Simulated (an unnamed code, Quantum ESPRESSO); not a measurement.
# Quantum ESPRESSO and the unnamed code on the carriers of CsH, part 2 of 5

Wanted: the same band-edge quantities of CsH from two programs at one cell.

Quantum ESPRESSO 7.5 and the unnamed code; DFT LDA, scalar-relativistic, plane waves, GBRV ultrasoft pseudopotentials (the session's first sound run).

So far. Step 2 (Ground state, Quantum ESPRESSO): At this level the gap is 2.43 eV on the k-mesh of the self-consistent run, which can miss the band edges.

### Step 3. Bands over the whole zone, Quantum ESPRESSO

Transport needs the bands over the whole zone. They are solved at fixed density on 18×18×18 points, with empty bands.

The input, nscf.in:

```
 &control
  verbosity = 'high'
    calculation='nscf',
    prefix='x',
    outdir='./tmp',
    pseudo_dir='./pseudo',
 /
 &system
  nbnd = 13
    ibrav=0,
    nat=2,
    ntyp=2,
    ecutwfc=40.0,
    ecutrho=240.0,
    occupations='fixed',
 /
 &electrons
  diago_full_acc = .true.
  diago_thr_init = 1.0d-9
    conv_thr=1.0d-12,
    mixing_beta=0.7,
    electron_maxstep=100,
 /
ATOMIC_SPECIES
 Cs    132.9055  Cs.upf
 H       1.0080  H.upf
CELL_PARAMETERS angstrom
     3.630002168    0.000000000    0.000000000
     0.000000000    3.630002168    0.000000000
     0.000000000    0.000000000    3.630002168
ATOMIC_POSITIONS crystal
 Cs     0.000000000   0.000000000   0.000000000
 H      0.500000000   0.500000000   0.500000000
K_POINTS automatic
 18 18 18 0 0 0
```

Command:

```console
$ OMP_NUM_THREADS=1 mpirun -n 4 pw.x -nk 4 -in nscf.in > nscf.out
```

The log of the run:

```text
[banner, memory and clock lines left out]
Program PWSCF v.7.5

     Atomic positions and unit cell read from directory:
     ./tmp/x.save/

     Message from routine setup:
     using ibrav=0 with symmetry is DISCOURAGED, use correct ibrav instead

     G-vector sticks info

     bravais-lattice index     =            0
     lattice parameter (alat)  =       6.8597  a.u.
     unit-cell volume          =     322.7879 (a.u.)^3
     number of atoms/cell      =            2
     number of atomic types    =            2
     number of electrons       =        10.00
     number of Kohn-Sham states=           13
     kinetic-energy cutoff     =      40.0000  Ry
     charge density cutoff     =     240.0000  Ry
     Exchange-correlation=  SLA  PZ   NOGX NOGC
                           (   1   1   0   0   0   0   0)

     celldm(1)=   6.859710  celldm(2)=   0.000000  celldm(3)=   0.000000
     celldm(4)=   0.000000  celldm(5)=   0.000000  celldm(6)=   0.000000

     crystal axes: (cart. coord. in units of alat)
               a(1) = (   1.000000   0.000000   0.000000 )
               a(2) = (   0.000000   1.000000   0.000000 )
               a(3) = (   0.000000   0.000000   1.000000 )

     reciprocal axes: (cart. coord. in units 2 pi/alat)
               b(1) = (  1.000000  0.000000  0.000000 )
               b(2) = (  0.000000  1.000000  0.000000 )
               b(3) = (  0.000000  0.000000  1.000000 )

     PseudoPot. # 1 for Cs read from file:
     ./pseudo/Cs.upf
     Pseudo is Ultrasoft + core correction, Zval =  9.0
     Using radial grid of  905 points,  6 beta functions with:
                l(1) =   0
                l(2) =   0
                l(3) =   1
                l(4) =   1
                l(5) =   2
                l(6) =   2
     Q(r) pseudized with  6 coefficients,  rinner =    1.500   1.500   1.500
                                                       1.500   1.500

     PseudoPot. # 2 for H  read from file:
     ./pseudo/H.upf
     Pseudo is Ultrasoft, Zval =  1.0
     Using radial grid of  615 points,  2 beta functions with:
                l(1) =   0
                l(2) =   0
     Q(r) pseudized with  8 coefficients,  rinner =    0.700

     atomic species   valence    mass     pseudopotential
     Cs                9.00   132.90550     Cs( 1.00)
     H                 1.00     1.00800     H ( 1.00)

     48 Sym. Ops., with inversion, found

   Cartesian axes

     site n.     atom                  positions (alat units)
         1        Cs     tau(   1) = (   0.0000000   0.0000000   0.0000000  )
         2        H      tau(   2) = (   0.5000000   0.5000000   0.5000000  )

   Crystallographic axes

     site n.     atom                  positions (cryst. coord.)
         1        Cs     tau(   1) = (  0.0000000  0.0000000  0.0000000  )
         2        H      tau(   2) = (  0.5000000  0.5000000  0.5000000  )

     number of k points=   220
                       cart. coord. in units 2pi/alat
        k(    1) = (   0.0000000   0.0000000   0.0000000), wk =   0.0003429
        k(    2) = (   0.0000000   0.0000000   0.0555556), wk =   0.0020576
        k(    3) = (   0.0000000   0.0000000   0.1111111), wk =   0.0020576
        k(    4) = (   0.0000000   0.0000000   0.1666667), wk =   0.0020576
        k(    5) = (   0.0000000   0.0000000   0.2222222), wk =   0.0020576
        k(    6) = (   0.0000000   0.0000000   0.2777778), wk =   0.0020576
        [...]

                       cryst. coord.
        k(    1) = (   0.0000000   0.0000000   0.0000000), wk =   0.0003429
        k(    2) = (   0.0000000   0.0000000   0.0555556), wk =   0.0020576
        k(    3) = (   0.0000000   0.0000000   0.1111111), wk =   0.0020576
        k(    4) = (   0.0000000   0.0000000   0.1666667), wk =   0.0020576
        k(    5) = (   0.0000000   0.0000000   0.2222222), wk =   0.0020576
        k(    6) = (   0.0000000   0.0000000   0.2777778), wk =   0.0020576
        [...]

     Dense  grid:    20341 G-vectors     FFT dimensions: (  36,  36,  36)

     Smooth grid:    11067 G-vectors     FFT dimensions: (  27,  27,  27)

     The potential is recalculated from file :
     ./tmp/x.save/charge-density

     Starting wfcs are   14 randomized atomic wfcs

     Band Structure Calculation
     Davidson diagonalization with overlap

     Computing kpt #:     1  of    55 on this pool

     Computing kpt #:     2  of    55 on this pool

     Computing kpt #:     3  of    55 on this pool

     Computing kpt #:     4  of    55 on this pool

     Computing kpt #:     5  of    55 on this pool

     Computing kpt #:     6  of    55 on this pool

     Computing kpt #:     7  of    55 on this pool

     Computing kpt #:     8  of    55 on this pool

     Computing kpt #:     9  of    55 on this pool

     Computing kpt #:    10  of    55 on this pool

     Computing kpt #:    11  of    55 on this pool

     Computing kpt #:    12  of    55 on this pool
     c_bands:  1 eigenvalues not converged

     Computing kpt #:    13  of    55 on this pool

     Computing kpt #:    14  of    55 on this pool

     Computing kpt #:    15  of    55 on this pool

     Computing kpt #:    16  of    55 on this pool

[...]
Computing kpt #:    48  of    55 on this pool

     Computing kpt #:    49  of    55 on this pool

     Computing kpt #:    50  of    55 on this pool

     Computing kpt #:    51  of    55 on this pool

     Computing kpt #:    52  of    55 on this pool

     Computing kpt #:    53  of    55 on this pool

     Computing kpt #:    54  of    55 on this pool

     Computing kpt #:    55  of    55 on this pool

     ethr =  1.00E-09,  avg # of iterations = 70.7

     End of band structure calculation

          k = 0.0000 0.0000 0.0000 (  1357 PWs)   bands (ev):

   -16.4097  -2.0682  -2.0682  -2.0682   3.2509   8.5542   8.5542  13.7322
    15.8659  15.8659  15.8659  16.0516  16.0516

          k = 0.0000 0.0000 0.0556 (  1361 PWs)   bands (ev):

   -16.4022  -2.1588  -2.0613  -2.0613   3.3202   8.5756   8.6493  13.5408
    15.2293  15.2293  15.8804  16.2192  16.6230

          k = 0.0000 0.0000 0.1111 (  1362 PWs)   bands (ev):

   -16.3806  -2.4052  -2.0413  -2.0413   3.5088   8.6386   8.9064  13.1322
    14.5116  14.5116  15.9229  16.5848  17.1412

          k = 0.0000 0.0000 0.1667 (  1362 PWs)   bands (ev):

   -16.3472  -2.7496  -2.0103  -2.0103   3.7763   8.7401   9.2235  12.7776
    13.8367  13.8367  15.9906  16.9810  17.1932

     [... levels at further points cut ...]
          k =-0.5000-0.5000-0.5000 (  1376 PWs)   bands (ev):

   -15.6672  -3.4479  -3.4479  -3.4479   5.3968   7.8230   7.8230   7.8230
    17.7101  17.9967  17.9967  17.9967  18.8820

     highest occupied, lowest unoccupied level (ev):     5.3969    7.8230

     XML data file, pseudopotentials, collected wavefunctions
```

Numbers from this step:

| Quantity | Value |
| --- | --- |
| gap on the band mesh | 2.426 eV |

### Step 4. Effective masses, Quantum ESPRESSO

Central differences along 13 directions give the curvature at each extremum. Two step lengths are used, which the caption names.

bands.in, as its differences from nscf.in of step 3:

```diff
@@ -2,3 +2,3 @@
   verbosity = 'high'
-    calculation='nscf',
+    calculation='bands',
     prefix='x',
@@ -33,3 +33,12 @@
  H      0.500000000   0.500000000   0.500000000
-K_POINTS automatic
- 18 18 18 0 0 0
+K_POINTS crystal
+ 265
+  -0.500000000 -0.500000000 -0.500000000 1
+  -0.476890688 -0.500000000 -0.500000000 1
+  -0.500000000 -0.476890688 -0.500000000 1
+  -0.500000000 -0.500000000 -0.476890688 1
+  -0.483659249 -0.483659249 -0.500000000 1
+  -0.483659249 -0.516340751 -0.500000000 1
+  -0.483659249 -0.500000000 -0.483659249 1
+  -0.483659249 -0.500000000 -0.516340751 1
+      [... 257 more points cut here ...]
```

Command:

```console
$ OMP_NUM_THREADS=1 mpirun -n 4 pw.x -nk 4 -in bands.in > bands.out
```

The log of the run:

```text
[banner, memory and clock lines left out]
Program PWSCF v.7.5

     Atomic positions and unit cell read from directory:
     ./tmp/x.save/

     Message from routine setup:
     using ibrav=0 with symmetry is DISCOURAGED, use correct ibrav instead

     G-vector sticks info

     bravais-lattice index     =            0
     lattice parameter (alat)  =       6.8597  a.u.
     unit-cell volume          =     322.7879 (a.u.)^3
     number of atoms/cell      =            2
     number of atomic types    =            2
     number of electrons       =        10.00
     number of Kohn-Sham states=           13
     kinetic-energy cutoff     =      40.0000  Ry
     charge density cutoff     =     240.0000  Ry
     Exchange-correlation=  SLA  PZ   NOGX NOGC
                           (   1   1   0   0   0   0   0)

     celldm(1)=   6.859710  celldm(2)=   0.000000  celldm(3)=   0.000000
     celldm(4)=   0.000000  celldm(5)=   0.000000  celldm(6)=   0.000000

     crystal axes: (cart. coord. in units of alat)
               a(1) = (   1.000000   0.000000   0.000000 )
               a(2) = (   0.000000   1.000000   0.000000 )
               a(3) = (   0.000000   0.000000   1.000000 )

     reciprocal axes: (cart. coord. in units 2 pi/alat)
               b(1) = (  1.000000  0.000000  0.000000 )
               b(2) = (  0.000000  1.000000  0.000000 )
               b(3) = (  0.000000  0.000000  1.000000 )

     PseudoPot. # 1 for Cs read from file:
     ./pseudo/Cs.upf
     Pseudo is Ultrasoft + core correction, Zval =  9.0
     Using radial grid of  905 points,  6 beta functions with:
                l(1) =   0
                l(2) =   0
                l(3) =   1
                l(4) =   1
                l(5) =   2
                l(6) =   2
     Q(r) pseudized with  6 coefficients,  rinner =    1.500   1.500   1.500
                                                       1.500   1.500

     PseudoPot. # 2 for H  read from file:
     ./pseudo/H.upf
     Pseudo is Ultrasoft, Zval =  1.0
     Using radial grid of  615 points,  2 beta functions with:
                l(1) =   0
                l(2) =   0
     Q(r) pseudized with  8 coefficients,  rinner =    0.700

     atomic species   valence    mass     pseudopotential
     Cs                9.00   132.90550     Cs( 1.00)
     H                 1.00     1.00800     H ( 1.00)

     48 Sym. Ops., with inversion, found

   Cartesian axes

     site n.     atom                  positions (alat units)
         1        Cs     tau(   1) = (   0.0000000   0.0000000   0.0000000  )
         2        H      tau(   2) = (   0.5000000   0.5000000   0.5000000  )

   Crystallographic axes

     site n.     atom                  positions (cryst. coord.)
         1        Cs     tau(   1) = (  0.0000000  0.0000000  0.0000000  )
         2        H      tau(   2) = (  0.5000000  0.5000000  0.5000000  )

     number of k points=   265
                       cart. coord. in units 2pi/alat
        k(    1) = (  -0.5000000  -0.5000000  -0.5000000), wk =   0.0075472
        k(    2) = (  -0.4768907  -0.5000000  -0.5000000), wk =   0.0075472
        k(    3) = (  -0.5000000  -0.4768907  -0.5000000), wk =   0.0075472
        k(    4) = (  -0.5000000  -0.5000000  -0.4768907), wk =   0.0075472
        k(    5) = (  -0.4836592  -0.4836592  -0.5000000), wk =   0.0075472
        k(    6) = (  -0.4836592  -0.5163408  -0.5000000), wk =   0.0075472
        [...]

                       cryst. coord.
        k(    1) = (  -0.5000000  -0.5000000  -0.5000000), wk =   0.0075472
        k(    2) = (  -0.4768907  -0.5000000  -0.5000000), wk =   0.0075472
        k(    3) = (  -0.5000000  -0.4768907  -0.5000000), wk =   0.0075472
        k(    4) = (  -0.5000000  -0.5000000  -0.4768907), wk =   0.0075472
        k(    5) = (  -0.4836592  -0.4836592  -0.5000000), wk =   0.0075472
        k(    6) = (  -0.4836592  -0.5163408  -0.5000000), wk =   0.0075472
        [...]

     Dense  grid:    20341 G-vectors     FFT dimensions: (  36,  36,  36)

     Smooth grid:    11067 G-vectors     FFT dimensions: (  27,  27,  27)

     The potential is recalculated from file :
     ./tmp/x.save/charge-density

     Starting wfcs are   14 randomized atomic wfcs

     Band Structure Calculation
     Davidson diagonalization with overlap

     Computing kpt #:     1  of    67 on this pool

     Computing kpt #:     2  of    67 on this pool

     Computing kpt #:     3  of    67 on this pool

     Computing kpt #:     4  of    67 on this pool

     Computing kpt #:     5  of    67 on this pool

     Computing kpt #:     6  of    67 on this pool

     Computing kpt #:     7  of    67 on this pool

     Computing kpt #:     8  of    67 on this pool

     Computing kpt #:     9  of    67 on this pool

     Computing kpt #:    10  of    67 on this pool

     Computing kpt #:    11  of    67 on this pool

     Computing kpt #:    12  of    67 on this pool

     Computing kpt #:    13  of    67 on this pool

     Computing kpt #:    14  of    67 on this pool

     Computing kpt #:    15  of    67 on this pool

     Computing kpt #:    16  of    67 on this pool

[...]
Computing kpt #:    60  of    67 on this pool

     Computing kpt #:    61  of    67 on this pool

     Computing kpt #:    62  of    67 on this pool

     Computing kpt #:    63  of    67 on this pool

     Computing kpt #:    64  of    67 on this pool

     Computing kpt #:    65  of    67 on this pool

     Computing kpt #:    66  of    67 on this pool

     Computing kpt #:    67  of    67 on this pool

     ethr =  1.00E-09,  avg # of iterations = 60.8

     End of band structure calculation

          k =-0.5000-0.5000-0.5000 (  1376 PWs)   bands (ev):

   -15.6672  -3.4479  -3.4479  -3.4479   5.3968   7.8230   7.8230   7.8230
    17.7101  17.9967  17.9967  17.9967  18.8820

          k =-0.4769-0.5000-0.5000 (  1376 PWs)   bands (ev):

   -15.6685  -3.4498  -3.4498  -3.4397   5.3793   7.8352   7.8352   7.8500
    17.6994  17.7527  17.9891  17.9891  18.8795

          k =-0.5000-0.4769-0.5000 (  1376 PWs)   bands (ev):

   -15.6685  -3.4498  -3.4498  -3.4397   5.3793   7.8352   7.8352   7.8500
    17.6994  17.7527  17.9891  17.9891  18.8795

          k =-0.5000-0.5000-0.4769 (  1376 PWs)   bands (ev):

   -15.6685  -3.4498  -3.4498  -3.4397   5.3793   7.8352   7.8352   7.8500
    17.6994  17.7527  17.9891  17.9891  18.8795

     [... levels at further points cut ...]
          k =-0.4733-0.5267-0.5267 (  1376 PWs)   bands (ev):

   -15.6724  -3.4441  -3.4413  -3.4413   5.3308   7.8536   7.8536   7.9636
    17.5807  17.5807  17.6973  17.8756  19.2958

     XML data file, pseudopotentials, collected wavefunctions
```

This step gave:

```yaml
gap: 2.426 eV
least_direct_gap_at_the_extrema: 2.426 eV
```

Principal masses from central differences at 0.008 and 0.03 1/Å; none where several bands meet, where no mass tensor could be fitted or where the gap at the point is too small for a parabola; 0.04 and 0.08 1/Å away from Γ, extrapolated to zero step, since the plane-wave count jumps with k. Band extrema:

```
      band  point    k1    k2    k3  valleys in the zone  degeneracy  E - E_VBM (eV)  direct gap there (eV)  m1 (m_e)  m2 (m_e)  m3 (m_e)  DOS mass of one valley (m_e)  conductivity mass (m_e)  non-parabolicity (1/eV)
conduction      R  -0.5  -0.5  -0.5                    1           3           2.426                  2.426         -         -         -                             -                        -                        -
conduction      X     0     0  -0.5                    3           1           2.713                  2.713      0.28     0.365     0.365                         0.334                    0.332                        -
conduction      Γ     0     0     0                    1           2           3.157                  5.303         -         -         -                             -                        -                        -
   valence      X     0     0  -0.5                    3           1               0                  2.713     0.358      0.78      0.78                         0.602                     0.56                        -
   valence      R  -0.5  -0.5  -0.5                    1           1        -1.00e-4                  2.426     0.345     0.345     0.345                         0.345                    0.345                        -
```

Cartesian directions of the cell. Directional masses, by row:

```
      band  point  branch from the edge  offset from the edge (eV)  m along 100 (m_e)  m along 010 (m_e)  m along 001 (m_e)  m along 110 (m_e)  m along 101 (m_e)  m along 011 (m_e)  m along 111 (m_e)
conduction      R                     1                          0              0.499              0.499              0.499               1.13               1.13               1.13              0.795
conduction      R                     2                          0              0.499              0.499              0.499              0.499              0.499              0.499              0.795
conduction      R                     3                          0              0.224              0.224              0.224              0.179              0.179              0.179              0.168
conduction      X                     1                          0              0.365              0.365               0.28              0.365              0.317              0.317              0.332
conduction      Γ                     1                          0               1.64               1.64               1.64              0.873              0.873              0.873              0.594
conduction      Γ                     2                          0              0.362              0.362              0.362               0.45               0.45               0.45              0.594
   valence      X                     1                          0              0.779              0.779              0.358               0.78              0.491              0.491               0.56
   valence      R                     1                          0              0.345              0.345              0.345              0.345              0.345              0.345              0.345
```

The refined gap is 2.426 eV, within a few meV of the value on the ground-state mesh. Spin–orbit coupling is left out, and with these heavy atoms it can move the edges and change the masses.

[end of part 2 of 5]

[Launcher and loader lines and one remark on files are left out of these logs.]

[Logs are printed without paths, hosts, clocks, repeated set-up lines and the standing remarks that a program may print on its own settings, such as how far it seeks lower states.]

[Hosts, paths, dates, database ids (printed as entryN), source tags and the programs' standing remarks are cut or masked in the printed files.]
